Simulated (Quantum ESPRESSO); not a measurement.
# Angle-resolved view of monolayer GaS, part 8 of 8

How far below the vacuum do the levels of monolayer GaS lie, and where along the normal do they sit?

Quantum ESPRESSO 7.5; DFT, PBEsol, plane waves, ultrasoft GBRV pseudopotentials, scalar-relativistic (the session's first sound run).

So far. Step 2 (The crystal that the slab is cut from: self-consistent …): At this level the gap is 1.47 eV on the k-mesh of the self-consistent run, which can miss the band edges.

### Step 10. With spin–orbit coupling: planar potential

Level of this step: DFT, PBEsol, plane waves, norm-conserving PseudoDojo pseudopotentials, with spin-orbit coupling (Quantum ESPRESSO).

pp.x writes the bare plus Hartree potential and average.x takes its planar mean, whose flat part in the vacuum is the vacuum level.

Input file pp.in:

```
&inputpp
  prefix = 'pes'
  outdir = './tmp'
  filplot = 'v.dat'
  plot_num = 11
/
```

Input file average.in:

```
1
v.dat
1.0
400
3
3.779
```

Run with:

```console
OMP_NUM_THREADS=1 pp.x -in pp.in > pp.out
OMP_NUM_THREADS=1 average.x < average.in > average.out
```

Log:

```text
[banner, memory and clock lines left out]
Program POST-PROC v.7.5 starts

          URL

     ./tmp/pes.save/

     IMPORTANT: XC functional enforced from input :
     Exchange-correlation= PBESOL
                           (   1   4  10   8   0   0   0)
     Any further DFT definition will be discarded
     Please, verify this is what you really want

     G-vector sticks info

     Calling punch_plot, plot_num =  11
     Writing data to file  v.dat
     Message from routine chdens:
     namelist plot not found or invalid, exiting
```

The job ended after 2.8 s (1 MPI rank of Intel Xeon 6975P-C (Granite Rapids), shared host).

Numbers from this step:

| Item | Value |
| --- | --- |
| ionisation potential, upper face | 6.226 eV |
| upper vacuum level less the lowest empty level (Kohn–Sham affinity) | 3.819 eV |
| ionisation potential, lower face | 6.226 eV |

From the valence-band maximum. Table of planar mean, electrostatic potential by z:

```
z (Å)  planar mean, electrostatic potential (eV)
    0                                       6.23
    1                                       6.23
    2                                       6.23
    3                                       6.23
    4                                       6.23
    5                                       6.21
    6                                       5.88
    7                                      -1.23
    8                                      -8.52
    9                                      -4.43
   10                                       2.53
   11                                      -8.11
   12                                      -10.9
   13                                       3.58
   14                                       6.11
   15                                       6.22
   16                                       6.23
   17                                       6.23
   18                                       6.23
   19                                       6.23
```

### Step 11. With spin–orbit coupling

The bands are solved at chosen points on the fixed potential.

Input file bands.in:

```
&control
  calculation = 'bands'
  prefix = 'pes'
  outdir = './tmp'
  pseudo_dir = './pp'
  verbosity = 'high'
/
&system
  ibrav = 0
  nat = 4
  ntyp = 2
  ecutwfc = 80.0
  ecutrho = 320.0
  occupations = 'smearing'
  nbnd = 54
  smearing = 'fd'
  degauss = 0.00147
  noncolin = .true.
  lspinorb = .true.
/
&electrons
  conv_thr = 2.4e-08
  mixing_beta = 0.3
  electron_maxstep = 120
  mixing_mode = 'local-TF'
  diago_full_acc = .true.
/
ATOMIC_SPECIES
S 32.0600 S.upf
Ga 69.7230 Ga.upf
CELL_PARAMETERS angstrom
 3.584999900 0.000000000 0.000000000
 -1.792499950 3.104699540 0.000000000
 0.000000000 0.000000000 19.650001070
ATOMIC_POSITIONS crystal
S 0.666666670 0.333333330 0.616359100
Ga 0.333333330 0.666666670 0.561676100
Ga 0.333333330 0.666666670 0.438323900
S 0.666666670 0.333333330 0.383640900
K_POINTS crystal
61
 0.33333333 0.33333333 0.00000000 1
 0.31666667 0.31666667 0.00000000 1
 0.30000000 0.30000000 0.00000000 1
 0.28333333 0.28333333 0.00000000 1
 0.26666667 0.26666667 0.00000000 1
 0.25000000 0.25000000 0.00000000 1
 ! [... 53 more points ...]
 0.34166667 0.31666667 0.00000000 1
 0.33333333 0.33333333 0.00000000 1
```

Run with:

```console
OMP_NUM_THREADS=1 mpirun -n 4 pw.x -nk 4 -in bands.in > bands.out
```

Log:

```text
[banner, memory and clock lines left out]
Program PWSCF v.7.5 starts

          URL

     Atomic positions and unit cell read from directory:
     ./tmp/pes.save/

     Message from routine setup:
     using ibrav=0 with symmetry is DISCOURAGED, use correct ibrav instead

     G-vector sticks info

     bravais-lattice index     =            0
     lattice parameter (alat)  =       6.7747  a.u.
     unit-cell volume          =    1475.9373 (a.u.)^3
     number of atoms/cell      =            4
     number of atomic types    =            2
     number of electrons       =        38.00
     number of Kohn-Sham states=           54
     kinetic-energy cutoff     =      80.0000  Ry
     charge density cutoff     =     320.0000  Ry
     Exchange-correlation= PBESOL
                           (   1   4  10   8   0   0   0)
     Non magnetic calculation with spin-orbit

     celldm(1)=   6.774668  celldm(2)=   0.000000  celldm(3)=   0.000000
     celldm(4)=   0.000000  celldm(5)=   0.000000  celldm(6)=   0.000000

     crystal axes: (cart. coord. in units of alat)
               a(1) = (   1.000000   0.000000   0.000000 )
               a(2) = (  -0.500000   0.866025   0.000000 )
               a(3) = (   0.000000   0.000000   5.481172 )

     reciprocal axes: (cart. coord. in units 2 pi/alat)
               b(1) = (  1.000000  0.577351 -0.000000 )
               b(2) = (  0.000000  1.154701  0.000000 )
               b(3) = (  0.000000 -0.000000  0.182443 )

     PseudoPot. # 1 for S  read from file:
     ./pp/S.upf
     Pseudo is Norm-conserving + core correction, Zval =  6.0
     Generated using ONCVPSP code by D. R. Hamann
     Using radial grid of 1146 points, 10 beta functions with:
                l(1) =   0
                l(2) =   0
                l(3) =   1
                l(4) =   1
                l(5) =   1
                l(6) =   1
                l(7) =   2
                l(8) =   2
                l(9) =   2
               l(10) =   2

     PseudoPot. # 2 for Ga read from file:
     ./pp/Ga.upf
     Pseudo is Norm-conserving + core correction, Zval = 13.0
     Generated using ONCVPSP code by D. R. Hamann
     Using radial grid of 1902 points, 10 beta functions with:
                l(1) =   0
                l(2) =   0
                l(3) =   1
                l(4) =   1
                l(5) =   1
                l(6) =   1
                l(7) =   2
                l(8) =   2
                l(9) =   2
               l(10) =   2

     atomic species   valence    mass     pseudopotential
     S                 6.00    32.06000     S ( 1.00)
     Ga               13.00    69.72300     Ga( 1.00)

     12 Sym. Ops. (no inversion) found

                                    s                        frac. trans.

      isym =  1     identity

 cryst.   s( 1) = (     1          0          0      )
                  (     0          1          0      )
                  (     0          0          1      )

 cart.    s( 1) = (  1.0000000  0.0000000  0.0000000 )
                  (  0.0000000  1.0000000  0.0000000 )
                  (  0.0000000  0.0000000  1.0000000 )

      isym =  2     180 deg rotation - cart. axis [0,1,0]

 cryst.   s( 2) = (    -1          0          0      )
                  (     1          1          0      )
                  (     0          0         -1      )

 cart.    s( 2) = ( -1.0000000  0.0000000  0.0000000 )
                  (  0.0000000  1.0000000  0.0000000 )
                  (  0.0000000  0.0000000 -1.0000000 )

      isym =  3     120 deg rotation - cryst. axis [0,0,1]

 cryst.   s( 3) = (     0          1          0      )
                  (    -1         -1          0      )
                  (     0          0          1      )

 cart.    s( 3) = ( -0.5000000 -0.8660258  0.0000000 )
                  (  0.8660250 -0.5000000  0.0000000 )
                  (  0.0000000  0.0000000  1.0000000 )

      isym =  4     120 deg rotation - cryst. axis [0,0,-1]

 cryst.   s( 4) = (    -1         -1          0      )
                  (     1          0          0      )
                  (     0          0          1      )

 cart.    s( 4) = ( -0.5000000  0.8660258  0.0000000 )
                  ( -0.8660250 -0.5000000  0.0000000 )
                  (  0.0000000  0.0000000  1.0000000 )

      isym =  5     180 deg rotation - cryst. axis [1,-1,0]

 cryst.   s( 5) = (     0         -1          0      )
[...]
cart.    s( 5) = (  0.5000000 -0.8660258  0.0000000 )
[...]
isym =  6     180 deg rotation - cryst. axis [2,1,0]

 cryst.   s( 6) = (     1          1          0      )
[...]
cart.    s( 6) = (  0.5000000  0.8660258  0.0000000 )
[...]
isym =  7     inv. 180 deg rotation - cart. axis [0,0,1]

 cryst.   s( 7) = (     1          0          0      )
[...]
cart.    s( 7) = (  1.0000000  0.0000000  0.0000000 )
[...]
isym =  8     inv. 180 deg rotation - cart. axis [1,0,0]

 cryst.   s( 8) = (    -1          0          0      )
[...]
cart.    s( 8) = ( -1.0000000  0.0000000  0.0000000 )
[...]
isym =  9     inv.  60 deg rotation - cryst. axis [0,0,1]

 cryst.   s( 9) = (    -1         -1          0      )
[...]
cart.    s( 9) = ( -0.5000000  0.8660258  0.0000000 )
[...]
isym = 10     inv.  60 deg rotation - cryst. axis [0,0,-1]

 cryst.   s(10) = (     0          1          0      )
[...]
cart.    s(10) = ( -0.5000000 -0.8660258  0.0000000 )
[...]
isym = 11     inv. 180 deg rotation - cryst. axis [0,1,0]

 cryst.   s(11) = (     1          1          0      )
                  (     0         -1          0      )
                  (     0          0          1      )

 cart.    s(11) = (  0.5000000  0.8660258  0.0000000 )
                  (  0.8660250 -0.5000000  0.0000000 )
                  (  0.0000000  0.0000000  1.0000000 )

      isym = 12     inv. 180 deg rotation - cryst. axis [1,1,0]

 cryst.   s(12) = (     0         -1          0      )
                  (    -1          0          0      )
                  (     0          0          1      )

 cart.    s(12) = (  0.5000000 -0.8660258  0.0000000 )
                  ( -0.8660250 -0.5000000  0.0000000 )
                  (  0.0000000  0.0000000  1.0000000 )

   Cartesian axes

     site n.     atom                  positions (alat units)
         1        S      tau(   1) = (   0.5000000   0.2886750   3.3783702  )
         2        Ga     tau(   2) = (  -0.0000000   0.5773500   3.0786433  )
[...]
cryst. coord.
[...]
k(   54) = (   0.3916667   0.2166667   0.0000000), wk =   0.0163934
        k(   55) = (   0.3833333   0.2333333   0.0000000), wk =   0.0163934
        k(   56) = (   0.3750000   0.2500000   0.0000000), wk =   0.0163934
        k(   57) = (   0.3666667   0.2666667   0.0000000), wk =   0.0163934
        k(   58) = (   0.3583333   0.2833333   0.0000000), wk =   0.0163934
        k(   59) = (   0.3500000   0.3000000   0.0000000), wk =   0.0163934
        k(   60) = (   0.3416667   0.3166667   0.0000000), wk =   0.0163934
        k(   61) = (   0.3333333   0.3333333   0.0000000), wk =   0.0163934

     Dense  grid:   142741 G-vectors     FFT dimensions: (  40,  40, 216)

     Dynamical RAM for                 wfc:      29.39 MB

     Dynamical RAM for     wfc (w. buffer):      29.39 MB

     Dynamical RAM for           str. fact:       4.36 MB

     Dynamical RAM for           local pot:       0.00 MB

     Dynamical RAM for          nlocal pot:      37.01 MB

     Dynamical RAM for                qrad:       7.52 MB

     Dynamical RAM for          rho,v,vnew:      57.78 MB

     Dynamical RAM for           G-vectors:       9.26 MB

     Dynamical RAM for          h,s,v(r/c):       0.53 MB

     Dynamical RAM for          <psi|beta>:       0.22 MB

     Dynamical RAM for                 psi:      58.78 MB

     Dynamical RAM for                hpsi:      58.78 MB

     Dynamical RAM for      wfcinit/wfcrot:      44.15 MB

     The potential is recalculated from file :
     ./tmp/pes.save/charge-density

     Starting wfcs are   52 randomized atomic wfcs +    2 random wfcs

     Band Structure Calculation
     Davidson diagonalization with overlap

     Computing kpt #:     1  of    16 on this pool

     Computing kpt #:     2  of    16 on this pool

     Computing kpt #:     3  of    16 on this pool

     Computing kpt #:     4  of    16 on this pool

     Computing kpt #:     5  of    16 on this pool

     Computing kpt #:     6  of    16 on this pool

     Computing kpt #:     7  of    16 on this pool

     Computing kpt #:     8  of    16 on this pool
     c_bands:  2 eigenvalues not converged

     Computing kpt #:     9  of    16 on this pool
     c_bands:  2 eigenvalues not converged

     Computing kpt #:    10  of    16 on this pool

     Computing kpt #:    11  of    16 on this pool

     Computing kpt #:    12  of    16 on this pool

     Computing kpt #:    13  of    16 on this pool

     Computing kpt #:    14  of    16 on this pool

     Computing kpt #:    15  of    16 on this pool

     Computing kpt #:    16  of    16 on this pool

     ethr =  6.32E-11,  avg # of iterations = 66.5

     End of band structure calculation

          k = 0.3333 0.5774 0.0000 ( 17790 PWs)   bands (ev):

   -15.9558 -15.9260 -15.9025 -15.8758 -15.7831 -15.7445 -15.7191 -15.7167
   -15.5469 -15.4200 -15.4107 -15.3871 -15.3106 -15.2629 -15.2421 -15.2337
   -15.2270 -15.2106 -15.1075 -15.1025 -12.8023 -12.7886 -12.6867 -12.6806
    -8.0967  -8.0818  -7.2040  -7.1808  -5.6724  -5.6613  -5.2451  -5.2439
    -3.6540  -3.6329  -2.9721  -2.9576  -2.8081  -2.7886   1.2611   1.2801
     2.5774   2.6041   3.5860   3.6276   4.3763   4.4228   5.8957   5.9314
     6.7467   6.7685   7.3212   7.3255   7.3421   7.3505

          k = 0.3167 0.5485 0.0000 ( 17776 PWs)   bands (ev):

   -15.9555 -15.9255 -15.9025 -15.8756 -15.7831 -15.7444 -15.7199 -15.7170
   -15.5459 -15.4195 -15.4107 -15.3867 -15.3110 -15.2635 -15.2417 -15.2338
   -15.2271 -15.2104 -15.1076 -15.1027 -12.8135 -12.7999 -12.6965 -12.6903
    -8.0947  -8.0802  -7.2025  -7.1800  -5.6405  -5.6292  -5.2122  -5.2106
    -3.6900  -3.6706  -2.9792  -2.9648  -2.7773  -2.7594   1.2836   1.3027
     2.5674   2.5940   3.5776   3.6193   4.3964   4.4427   5.8197   5.8534
     6.6771   6.6953   7.2980   7.3009   7.3710   7.3770

          k = 0.3000 0.5196 0.0000 ( 17814 PWs)   bands (ev):

   -15.9545 -15.9241 -15.9022 -15.8748 -15.7831 -15.7442 -15.7220 -15.7177
   -15.5433 -15.4187 -15.4104 -15.3858 -15.3119 -15.2653 -15.2406 -15.2341
   -15.2273 -15.2099 -15.1081 -15.1031 -12.8497 -12.8360 -12.7279 -12.7217
    -8.0809  -8.0675  -7.1884  -7.1674  -5.5502  -5.5383  -5.1212  -5.1184
[...]
6.5590   6.5733   7.1447   7.2006   7.2594   7.2597

          k = 0.2833 0.4907 0.0000 ( 17830 PWs)   bands (ev):

[...]
6.4605   6.4702   6.8063   6.8610   7.2032   7.2107

          k = 0.2667 0.4619 0.0000 ( 17820 PWs)   bands (ev):

[...]
6.3493   6.3755   6.5456   6.5630   7.0319   7.0530

          k = 0.2500 0.4330 0.0000 ( 17828 PWs)   bands (ev):

[...]
6.0645   6.1249   6.5121   6.5336   6.7981   6.8187

          k = 0.2333 0.4041 0.0000 ( 17832 PWs)   bands (ev):

[...]
5.7529   5.8151   6.5483   6.5744   6.6185   6.6398

          k = 0.2167 0.3753 0.0000 ( 17846 PWs)   bands (ev):

[...]
5.4609   5.5219   6.3298   6.3466   6.7240   6.7314

          k = 0.2000 0.3464 0.0000 ( 17848 PWs)   bands (ev):

[...]
5.2064   5.2631   6.1225   6.1337   6.5242   6.5377

          k = 0.1833 0.3175 0.0000 ( 17840 PWs)   bands (ev):

[...]
5.0369   5.0754   5.9235   5.9298   6.2391   6.2565

          k = 0.1667 0.2887 0.0000 ( 17851 PWs)   bands (ev):

[...]
5.0301   5.0375   5.7229   5.7264   5.9775   5.9967

          k = 0.1500 0.2598 0.0000 ( 17843 PWs)   bands (ev):

[...]
5.1142   5.1192   5.5210   5.5234   5.7436   5.7657

          k = 0.1333 0.2309 0.0000 ( 17829 PWs)   bands (ev):

[...]
5.2142   5.2259   5.3226   5.3251   5.5479   5.5746

          k = 0.1167 0.2021 0.0000 ( 17829 PWs)   bands (ev):

[...]
5.1302   5.1339   5.2448   5.2515   5.4597   5.4811

          k = 0.1000 0.1732 0.0000 ( 17851 PWs)   bands (ev):

[...]
4.9540   4.9591   5.1390   5.1484   5.5077   5.5119

          k = 0.0833 0.1443 0.0000 ( 17883 PWs)   bands (ev):

[...]
4.8068   4.8125   5.0258   5.0427   5.5243   5.5297

[...]
k = 0.3917 0.4763 0.0000 ( 17800 PWs)   bands (ev):

[...]
5.8946   5.8961   7.0844   7.0846   7.9142   7.9283

          k = 0.3833 0.4907 0.0000 ( 17822 PWs)   bands (ev):

[...]
5.9800   5.9862   7.1398   7.1406   7.8347   7.8508

          k = 0.3750 0.5052 0.0000 ( 17804 PWs)   bands (ev):

[...]
6.1199   6.1271   7.1913   7.1929   7.7111   7.7142

          k = 0.3667 0.5196 0.0000 ( 17798 PWs)   bands (ev):

[...]
6.2938   6.2978   7.2366   7.2391   7.5868   7.5874

          k = 0.3583 0.5340 0.0000 ( 17770 PWs)   bands (ev):

[...]
6.4729   6.4756   7.2731   7.2764   7.4799   7.4836

          k = 0.3500 0.5485 0.0000 ( 17776 PWs)   bands (ev):

[...]
6.6225   6.6343   7.2989   7.3029   7.4018   7.4080

          k = 0.3417 0.5629 0.0000 ( 17796 PWs)   bands (ev):

[...]
-3.6620  -3.6413  -2.9738  -2.9593  -2.8016  -2.7825   1.2667   1.2857
     2.5741   2.6008   3.5843   3.6260   4.3814   4.4278   5.8707   5.9056
     6.7175   6.7369   7.3146   7.3184   7.3571   7.3647

          k = 0.3333 0.5774 0.0000 ( 17790 PWs)   bands (ev):

   -15.9558 -15.9260 -15.9025 -15.8758 -15.7831 -15.7445 -15.7191 -15.7167
   -15.5469 -15.4200 -15.4107 -15.3871 -15.3106 -15.2629 -15.2421 -15.2337
   -15.2270 -15.2106 -15.1075 -15.1025 -12.8023 -12.7886 -12.6867 -12.6806
    -8.0967  -8.0818  -7.2040  -7.1808  -5.6724  -5.6613  -5.2451  -5.2439
    -3.6540  -3.6329  -2.9721  -2.9576  -2.8081  -2.7886   1.2611   1.2801
     2.5774   2.6041   3.5860   3.6276   4.3763   4.4228   5.8957   5.9314
     6.7467   6.7685   7.3212   7.3255   7.3421   7.3505

     XML data file, pseudopotentials, collected wavefunctions

                                        0.00s GPU  (    1116 calls)
```

It took 6.2 min on 4 MPI ranks.

This step gave:

```yaml
gap_on_the_path: 2.405 eV
least_direct_gap_on_the_path: 2.654 eV
valence_top_on_path: 0.0013 eV
```

Electronic bands along the path, in eV, zero at the valence-band maximum; v1 is the highest filled band, c1 the lowest empty one:

```
  point     v4     v3     v2     v1    c1    c2    c3    c4
      K  -1.60  -1.59  -1.44  -1.42  2.63  2.65  3.95  3.98
halfway  -2.07  -2.06  -0.18  -0.17  3.66  3.67  4.03  4.06
      Γ  -0.76  -0.76  -0.11  -0.11  2.54  2.54  3.53  3.53
halfway  -1.47  -1.47  -0.12  -0.12  3.08  3.08  3.53  3.53
      M  -1.86  -1.86  -1.27  -1.27  2.41  2.41  2.75  2.75
halfway  -1.71  -1.69  -1.27  -1.26  2.90  2.91  3.53  3.56
      K  -1.60  -1.59  -1.44  -1.42  2.63  2.65  3.95  3.98
```

On this path the gap is indirect, 2.41 eV, with the valence top between K and Γ and the conduction bottom at M. The least direct gap is 2.65 eV.

### Step 12. Summary of results

| Property | Result |
| --- | --- |
| ionisation potential | 6.22 eV |
| electron affinity (Kohn–Sham) | 3.82 eV |

What this shows: The valence top of monolayer GaS lies 6.22 eV below the vacuum and the lowest empty level 3.82 eV without spin–orbit coupling (6.23 and 3.82 eV with it). The gap on the path is indirect, from a point between K and Γ to M; with spin–orbit coupling it is indirect, from a point between K and Γ to M, 2.41 eV. The scalar-relativistic gap is 0.94 eV wider than in the crystal as given, the usual direction, since the bands that disperse along the stacking narrow in few sheets; relaxation of the sheet may add to it. The in-plane lattice is the parent's, not this functional's own, and band edges are sensitive to such strain. The affinity uses the Kohn–Sham gap, which is too small, so the true affinity is lower and the true ionisation potential usually higher.

[Logs are printed without paths, hosts, clocks, repeated set-up lines and the standing remarks that a program may print on its own settings, such as how far it seeks lower states.]

[Hosts, paths, dates, database ids (printed as entryN), source tags and the programs' standing remarks are cut or masked in the printed files.]

[Maps of the electrostatic potential energy from the unnamed code leave out the sawtooth potential of an applied field or a dipole correction, so their vacuum need not be flat; work functions include it.]
